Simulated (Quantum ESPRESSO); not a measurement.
**ZnS (F-43m): potentials for phonons**

Wanted: the same phonon run on ZnS (F-43m) at several levels.

Method: DFT LDA, scalar-relativistic, plane waves, PseudoDojo norm-conserving pseudopotentials, in Quantum ESPRESSO 7.5.

The database entry behind the starting cell differs from later determinations by our own check (about 0.1 % short), so it need not match the best structure at ambient conditions.

### Step 1. Starting point

The structure is cubic, space group F-43m (No. 216). The conventional cell has a = 5.404 Å, b = 5.404 Å, c = 5.404 Å, α = 90.00°, β = 90.00°, γ = 90.00°. Nearest to Zn lie 4 S at 2.34 Å. Nearest to S lie 4 Zn at 2.34 Å. Farther neighbours and most contacts between anions are not listed.

Coordinates:

```cif
data_structure
_symmetry_space_group_name_H-M 'F-43m'
_symmetry_Int_Tables_number 216
_cell_length_a 5.4040
_cell_length_b 5.4040
_cell_length_c 5.4040
_cell_angle_alpha 90.000
_cell_angle_beta 90.000
_cell_angle_gamma 90.000
_cell_volume 157.81
loop_
_atom_site_label
_atom_site_type_symbol
_atom_site_symmetry_multiplicity
_atom_site_Wyckoff_symbol
_atom_site_fract_x
_atom_site_fract_y
_atom_site_fract_z
_atom_site_occupancy
Zn1 Zn 4 d 0.25000 0.25000 0.75000 1
S1 S 4 a 0.00000 0.00000 0.00000 1
```

### Step 2. A probe with smearing

Before anything dear is run, a loose run with smearing shows whether this is a metal and how far the cell is from rest.

Contents of probe.in:

```
&CONTROL
  calculation = 'scf'
  prefix      = 'x'
  outdir      = './tmp'
  pseudo_dir  = './pseudo'
  tprnfor     = .true.
  tstress     = .true.
  verbosity   = 'high'
/
&SYSTEM
  ibrav       = 0
  nat         = 2
  ntyp        = 2
  ecutwfc     = 84.0
  occupations = 'smearing'
  smearing    = 'gaussian'
  degauss     = 0.01
/
&ELECTRONS
  conv_thr         = 1.0d-07
  mixing_beta      = 0.7
  electron_maxstep = 100
/
ATOMIC_SPECIES
 Zn     65.3800  Zn.upf
 S      32.0600  S.upf
CELL_PARAMETERS angstrom
    -2.702000000    0.000000000    2.702000000
     0.000000000    2.702000000    2.702000000
    -2.702000000    2.702000000    0.000000000
ATOMIC_POSITIONS crystal
 Zn     0.250000000   0.250000000   0.250000000
 S      0.000000000   0.000000000   0.000000000
K_POINTS automatic
 6 6 6 0 0 0
```

The run is started by

```sh
OMP_NUM_THREADS=1 mpirun -n 8 pw.x -nk 8 -in probe.in > probe.out
```

Log:

```text
[banners, grids, parts of the stress and lines that vanish by symmetry left out]
Program PWSCF v.7.5
     Message from routine setup:
     using ibrav=0 with symmetry is DISCOURAGED, use correct ibrav instead
[...]
kinetic-energy cutoff     =      84.0000  Ry
     charge density cutoff     =     336.0000  Ry
     scf convergence threshold =      1.0E-07
[...]
Exchange-correlation= SLA  PW   NOGX NOGC
                           (   1   4   0   0   0   0   0)
[...]
24 Sym. Ops. (no inversion) found
[...]
(     0          1          0      )
                  (     0          0          1      )
[...]
(  0.0000000  1.0000000  0.0000000 )
                  ( -0.0000000 -0.0000000  1.0000000 )
[...]
(     1          0         -1      )
                  (     0          0         -1      )
[...]
(  0.0000000  1.0000000  0.0000000 )
[...]
(    -1          0          1      )
                  (    -1          0          0      )
[...]
( -0.0000000 -0.0000000  1.0000000 )
                  (  0.0000000 -1.0000000 -0.0000000 )
[...]
number of k points=    16  Gaussian smearing, width (Ry)=  0.0100
[...]
End of self-consistent calculation
[...]
the Fermi energy is     8.2190 ev
!    total energy              =    -440.07797295 Ry
[...]
convergence has been achieved in   7 iterations
[...]
atom    1 type  1   force =    -0.00000000   -0.00000000    0.00000000
     atom    2 type  2   force =     0.00000000    0.00000000   -0.00000000
[...]
Total force =     0.000000     Total SCF correction =     0.000000
[...]
total   stress  (Ry/bohr**3)                   (kbar)     P=      -43.93
[...]
XML data file, charge density, pseudopotentials, collected wavefunctions

   JOB DONE.
```

The job ended after 3.3 s (8 MPI ranks of Arm Neoverse V1, shared host; 25 s of CPU time).

Numbers from this step:

```yaml
volume_per_atom: 19.73 Å³
pressure: -4.393 GPa
gap_on_the_k_mesh: 1.857 eV
```

A gap of 1.9 eV opens on this mesh, so the crystal is taken as an insulator; the start stands at -4.4 GPa.

### Step 3. Relaxing the cell and atoms

The relaxation runs at a cutoff a fifth above that of the response, since stress converges more slowly with the basis than frequencies do. Forces and stress are brought to rest with tight thresholds.

Contents of relax.in:

```
&CONTROL
  calculation   = 'vc-relax'
  prefix        = 'x'
  outdir        = './tmp'
  pseudo_dir    = './pseudo'
  tprnfor       = .true.
  tstress       = .true.
  forc_conv_thr = 2.0d-05
  etot_conv_thr = 1.0d-07
  nstep         = 40
/
&SYSTEM
  ibrav       = 0
  nat         = 2
  ntyp        = 2
  ecutwfc     = 101
  occupations = 'fixed'
  nbnd        = 15
/
&ELECTRONS
  conv_thr         = 1.0d-11
  mixing_beta      = 0.7
  electron_maxstep = 100
/
&IONS
/
&CELL
  press_conv_thr = 0.2
/
ATOMIC_SPECIES
 Zn     65.3800  Zn.upf
 S      32.0600  S.upf
CELL_PARAMETERS angstrom
    -2.702000000    0.000000000    2.702000000
     0.000000000    2.702000000    2.702000000
    -2.702000000    2.702000000    0.000000000
ATOMIC_POSITIONS crystal
 Zn     0.250000000   0.250000000   0.250000000
 S      0.000000000   0.000000000   0.000000000
K_POINTS automatic
 8 8 8 0 0 0
```

The run is started by

```sh
OMP_NUM_THREADS=1 mpirun -n 8 pw.x -nk 8 -in relax.in > relax.out
```

Log:

```text
[banners, grids, parts of the stress and lines that vanish by symmetry left out]
[banner, memory and clock lines left out]
Program PWSCF v.7.5

[...]
kinetic-energy cutoff     =     101.0000  Ry
     charge density cutoff     =     404.0000  Ry
     scf convergence threshold =      1.0E-11
[...]
energy convergence thresh.=      1.0E-07
     force convergence thresh. =      2.0E-05
     press convergence thresh. =      2.0E-01
     Exchange-correlation= SLA  PW   NOGX NOGC
                           (   1   4   0   0   0   0   0)
[...]
24 Sym. Ops. (no inversion) found
[...]
number of k points=    29
[...]
End of self-consistent calculation
[...]
highest occupied, lowest unoccupied level (ev):     7.0312    8.8894
!    total energy              =    -440.07824028 Ry
[...]
convergence has been achieved in   9 iterations
[...]
atom    1 type  1   force =    -0.00000000   -0.00000000    0.00000000
     atom    2 type  2   force =     0.00000000   -0.00000000   -0.00000000
     Total force =     0.000000     Total SCF correction =     0.000000
[...]
total   stress  (Ry/bohr**3)                   (kbar)     P=      -44.46
[...]
number of bfgs steps    =   0
[...]
CELL_PARAMETERS (angstrom)
[...]
ATOMIC_POSITIONS (crystal)
Zn               0.2500000000        0.2500000000        0.2500000000
S               -0.0000000000       -0.0000000000       -0.0000000000
[...]
New effective cutoffs (rho, wfc):  410.09  102.54
[...]
End of self-consistent calculation
[...]
highest occupied, lowest unoccupied level (ev):     7.3658    9.3239
!    total energy              =    -440.07974138 Ry
[...]
convergence has been achieved in   8 iterations
[...]
atom    1 type  1   force =    -0.00000000   -0.00000000    0.00000000
     atom    2 type  2   force =    -0.00000000    0.00000000   -0.00000000
     Total force =     0.000000     Total SCF correction =     0.000000
[...]
total   stress  (Ry/bohr**3)                   (kbar)     P=      -28.93
[...]
number of bfgs steps    =   1
[...]
CELL_PARAMETERS (angstrom)
[...]
ATOMIC_POSITIONS (crystal)
Zn               0.2500000000        0.2500000000        0.2500000000
S               -0.0000000000       -0.0000000000        0.0000000000
[...]
New effective cutoffs (rho, wfc):  419.62  104.92
[...]
End of self-consistent calculation
[...]
highest occupied, lowest unoccupied level (ev):     7.8892   10.0010
!    total energy              =    -440.08069657 Ry
[...]
convergence has been achieved in   9 iterations
[...]
atom    1 type  1   force =    -0.00000000   -0.00000000   -0.00000000
     atom    2 type  2   force =    -0.00000000   -0.00000000   -0.00000000
     Total force =     0.000000     Total SCF correction =     0.000000
[...]
total   stress  (Ry/bohr**3)                   (kbar)     P=       -2.10
[...]
number of bfgs steps    =   2
[...]
CELL_PARAMETERS (angstrom)
[...]
ATOMIC_POSITIONS (crystal)
[...]
New effective cutoffs (rho, wfc):  420.36  105.11
[...]
End of self-consistent calculation
[...]
highest occupied, lowest unoccupied level (ev):     7.9302   10.0538
!    total energy              =    -440.08070099 Ry
[...]
convergence has been achieved in   8 iterations
[...]
atom    1 type  1   force =     0.00000000   -0.00000000    0.00000000
     atom    2 type  2   force =     0.00000000   -0.00000000    0.00000000
     Total force =     0.000000     Total SCF correction =     0.000000
[...]
total   stress  (Ry/bohr**3)                   (kbar)     P=        0.14
[...]
number of bfgs steps    =   3
[...]
CELL_PARAMETERS (angstrom)
[...]
ATOMIC_POSITIONS (crystal)
[...]
New effective cutoffs (rho, wfc):  420.32  105.10
[...]
End of self-consistent calculation
[...]
highest occupied, lowest unoccupied level (ev):     7.9276   10.0505
!    total energy              =    -440.08070101 Ry
[...]
convergence has been achieved in   5 iterations
[...]
atom    1 type  1   force =     0.00000000   -0.00000000    0.00000000
     atom    2 type  2   force =    -0.00000000   -0.00000000   -0.00000000
     Total force =     0.000000     Total SCF correction =     0.000000
[...]
total   stress  (Ry/bohr**3)                   (kbar)     P=       -0.00
[...]
bfgs converged in   5 scf cycles and   4 bfgs steps
[...]
End of BFGS Geometry Optimization
     Final enthalpy           =    -440.0807010083 Ry
     File ./tmp/x.bfgs deleted, as requested
[...]
CELL_PARAMETERS (angstrom)
[...]
ATOMIC_POSITIONS (crystal)
Zn               0.2500000000        0.2500000000        0.2500000000
S                0.0000000000       -0.0000000000       -0.0000000000
[...]
Final scf calculation at the relaxed structure.
[...]
kinetic-energy cutoff     =     101.0000  Ry
     charge density cutoff     =     404.0000  Ry
     scf convergence threshold =      1.0E-13
[...]
press convergence thresh. =      2.0E-01
     Exchange-correlation= SLA  PW   NOGX NOGC
                           (   1   4   0   0   0   0   0)
[...]
24 Sym. Ops. (no inversion) found
[...]
number of k points=    29
[...]
End of self-consistent calculation
[...]
highest occupied, lowest unoccupied level (ev):     7.9277   10.0505
!    total energy              =    -440.08069924 Ry
[...]
convergence has been achieved in  12 iterations
[...]
atom    1 type  1   force =    -0.00000000   -0.00000000    0.00000000
     atom    2 type  2   force =    -0.00000000   -0.00000000    0.00000000
     Total force =     0.000000     Total SCF correction =     0.000000
[...]
total   stress  (Ry/bohr**3)                   (kbar)     P=        0.01
[...]
XML data file, charge density, pseudopotentials, collected wavefunctions
```

The job ended after 29 s (8 MPI ranks).

Relaxation path:

```csv
step,energy less that of the first step (eV),largest force (eV/Å),pressure (GPa),volume (Å³)
1,0.0000,0.0000,-4.45,39.45
2,-0.0204,0.0000,-2.89,38.57
3,-0.0334,0.0000,-0.21,37.26
4,-0.0335,0.0000,0.01,37.16
5,-0.0335,0.0000,0.00,37.17
6,-0.0335,0.0000,0.00,37.17
```

```csv
"conventional cell, symmetrised",before,after,change
a (Å),5.404,5.298,-2.0 %
b (Å),5.404,5.298,-2.0 %
c (Å),5.404,5.298,-2.0 %
volume (Å³/atom),19.73,18.58,-5.8 %
```

Final coordinates:

```
Zn S
1.0
    -2.64877    0.00000    2.64877
     0.00000    2.64877    2.64877
    -2.64877    2.64877    0.00000
Zn S
1 1
Direct
  0.25000 0.25000 0.25000
  0.00000 0.00000 0.00000
```

The last row of the table of steps is pw.x's closing run on a basis chosen anew for the final cell, so its energy can jump.

Numbers from this step:

```
volume per atom   : 18.58 Å³
pressure          : 0.001 GPa
gap on the k-mesh : 2.123 eV
```

The volume changes by -5.8 % from the cell with which this run began.

### Step 4. Self-consistent run for the response

The response is built on this ground state, so it is converged far tighter than an energy would need. With a gap, occupations are fixed, which also allows the response to an electric field.

Contents of scf.in:

```
&CONTROL
  calculation = 'scf'
  prefix      = 'x'
  outdir      = './tmp'
  pseudo_dir  = './pseudo'
  tprnfor     = .true.
  tstress     = .true.
/
&SYSTEM
  ibrav       = 0
  nat         = 2
  ntyp        = 2
  ecutwfc     = 84.0
  occupations = 'fixed'
  nbnd        = 15
/
&ELECTRONS
  conv_thr         = 1.0d-12
  mixing_beta      = 0.7
  electron_maxstep = 100
/
ATOMIC_SPECIES
 Zn     65.3800  Zn.upf
 S      32.0600  S.upf
CELL_PARAMETERS angstrom
    -2.648769940    0.000000000    2.648769940
     0.000000000    2.648769940    2.648769940
    -2.648769940    2.648769940    0.000000000
ATOMIC_POSITIONS crystal
 Zn     0.250000000   0.250000000   0.250000000
 S      0.000000000   0.000000000   0.000000000
K_POINTS automatic
 8 8 8 0 0 0
```

The run is started by

```sh
OMP_NUM_THREADS=1 mpirun -n 8 pw.x -nk 8 -in scf.in > scf.out
```

Log:

```text
[banners, grids, parts of the stress and lines that vanish by symmetry left out]
[banner, memory and clock lines left out]
Program PWSCF v.7.5

[...]
kinetic-energy cutoff     =      84.0000  Ry
     charge density cutoff     =     336.0000  Ry
     scf convergence threshold =      1.0E-12
[...]
Exchange-correlation= SLA  PW   NOGX NOGC
                           (   1   4   0   0   0   0   0)
[...]
24 Sym. Ops. (no inversion) found
[...]
number of k points=    29
[...]
End of self-consistent calculation
[...]
highest occupied, lowest unoccupied level (ev):     7.9276   10.0506
!    total energy              =    -440.08068500 Ry
[...]
convergence has been achieved in  10 iterations
[...]
atom    1 type  1   force =     0.00000000    0.00000000    0.00000000
     atom    2 type  2   force =     0.00000000   -0.00000000    0.00000000
     Total force =     0.000000     Total SCF correction =     0.000000
[...]
total   stress  (Ry/bohr**3)                   (kbar)     P=        0.00
[...]
XML data file, charge density, pseudopotentials, collected wavefunctions
```

Wall time 5.6 s (8 MPI ranks); 44 s of CPU time.

This step gave:

- pressure: 0 GPa

The cell stands at 0 GPa, close enough for phonons.

(Part 1 of 3 ends here.)

[Host names and launcher messages were left out of these logs when they were recorded.]

[Logs are printed without paths, hosts, clocks, repeated set-up lines and the standing remarks that a program may print on its own settings, such as how far it seeks lower states.]

[Hosts, paths, dates, database ids (printed as entryN), source tags and the programs' standing remarks are cut or masked in the printed files.]
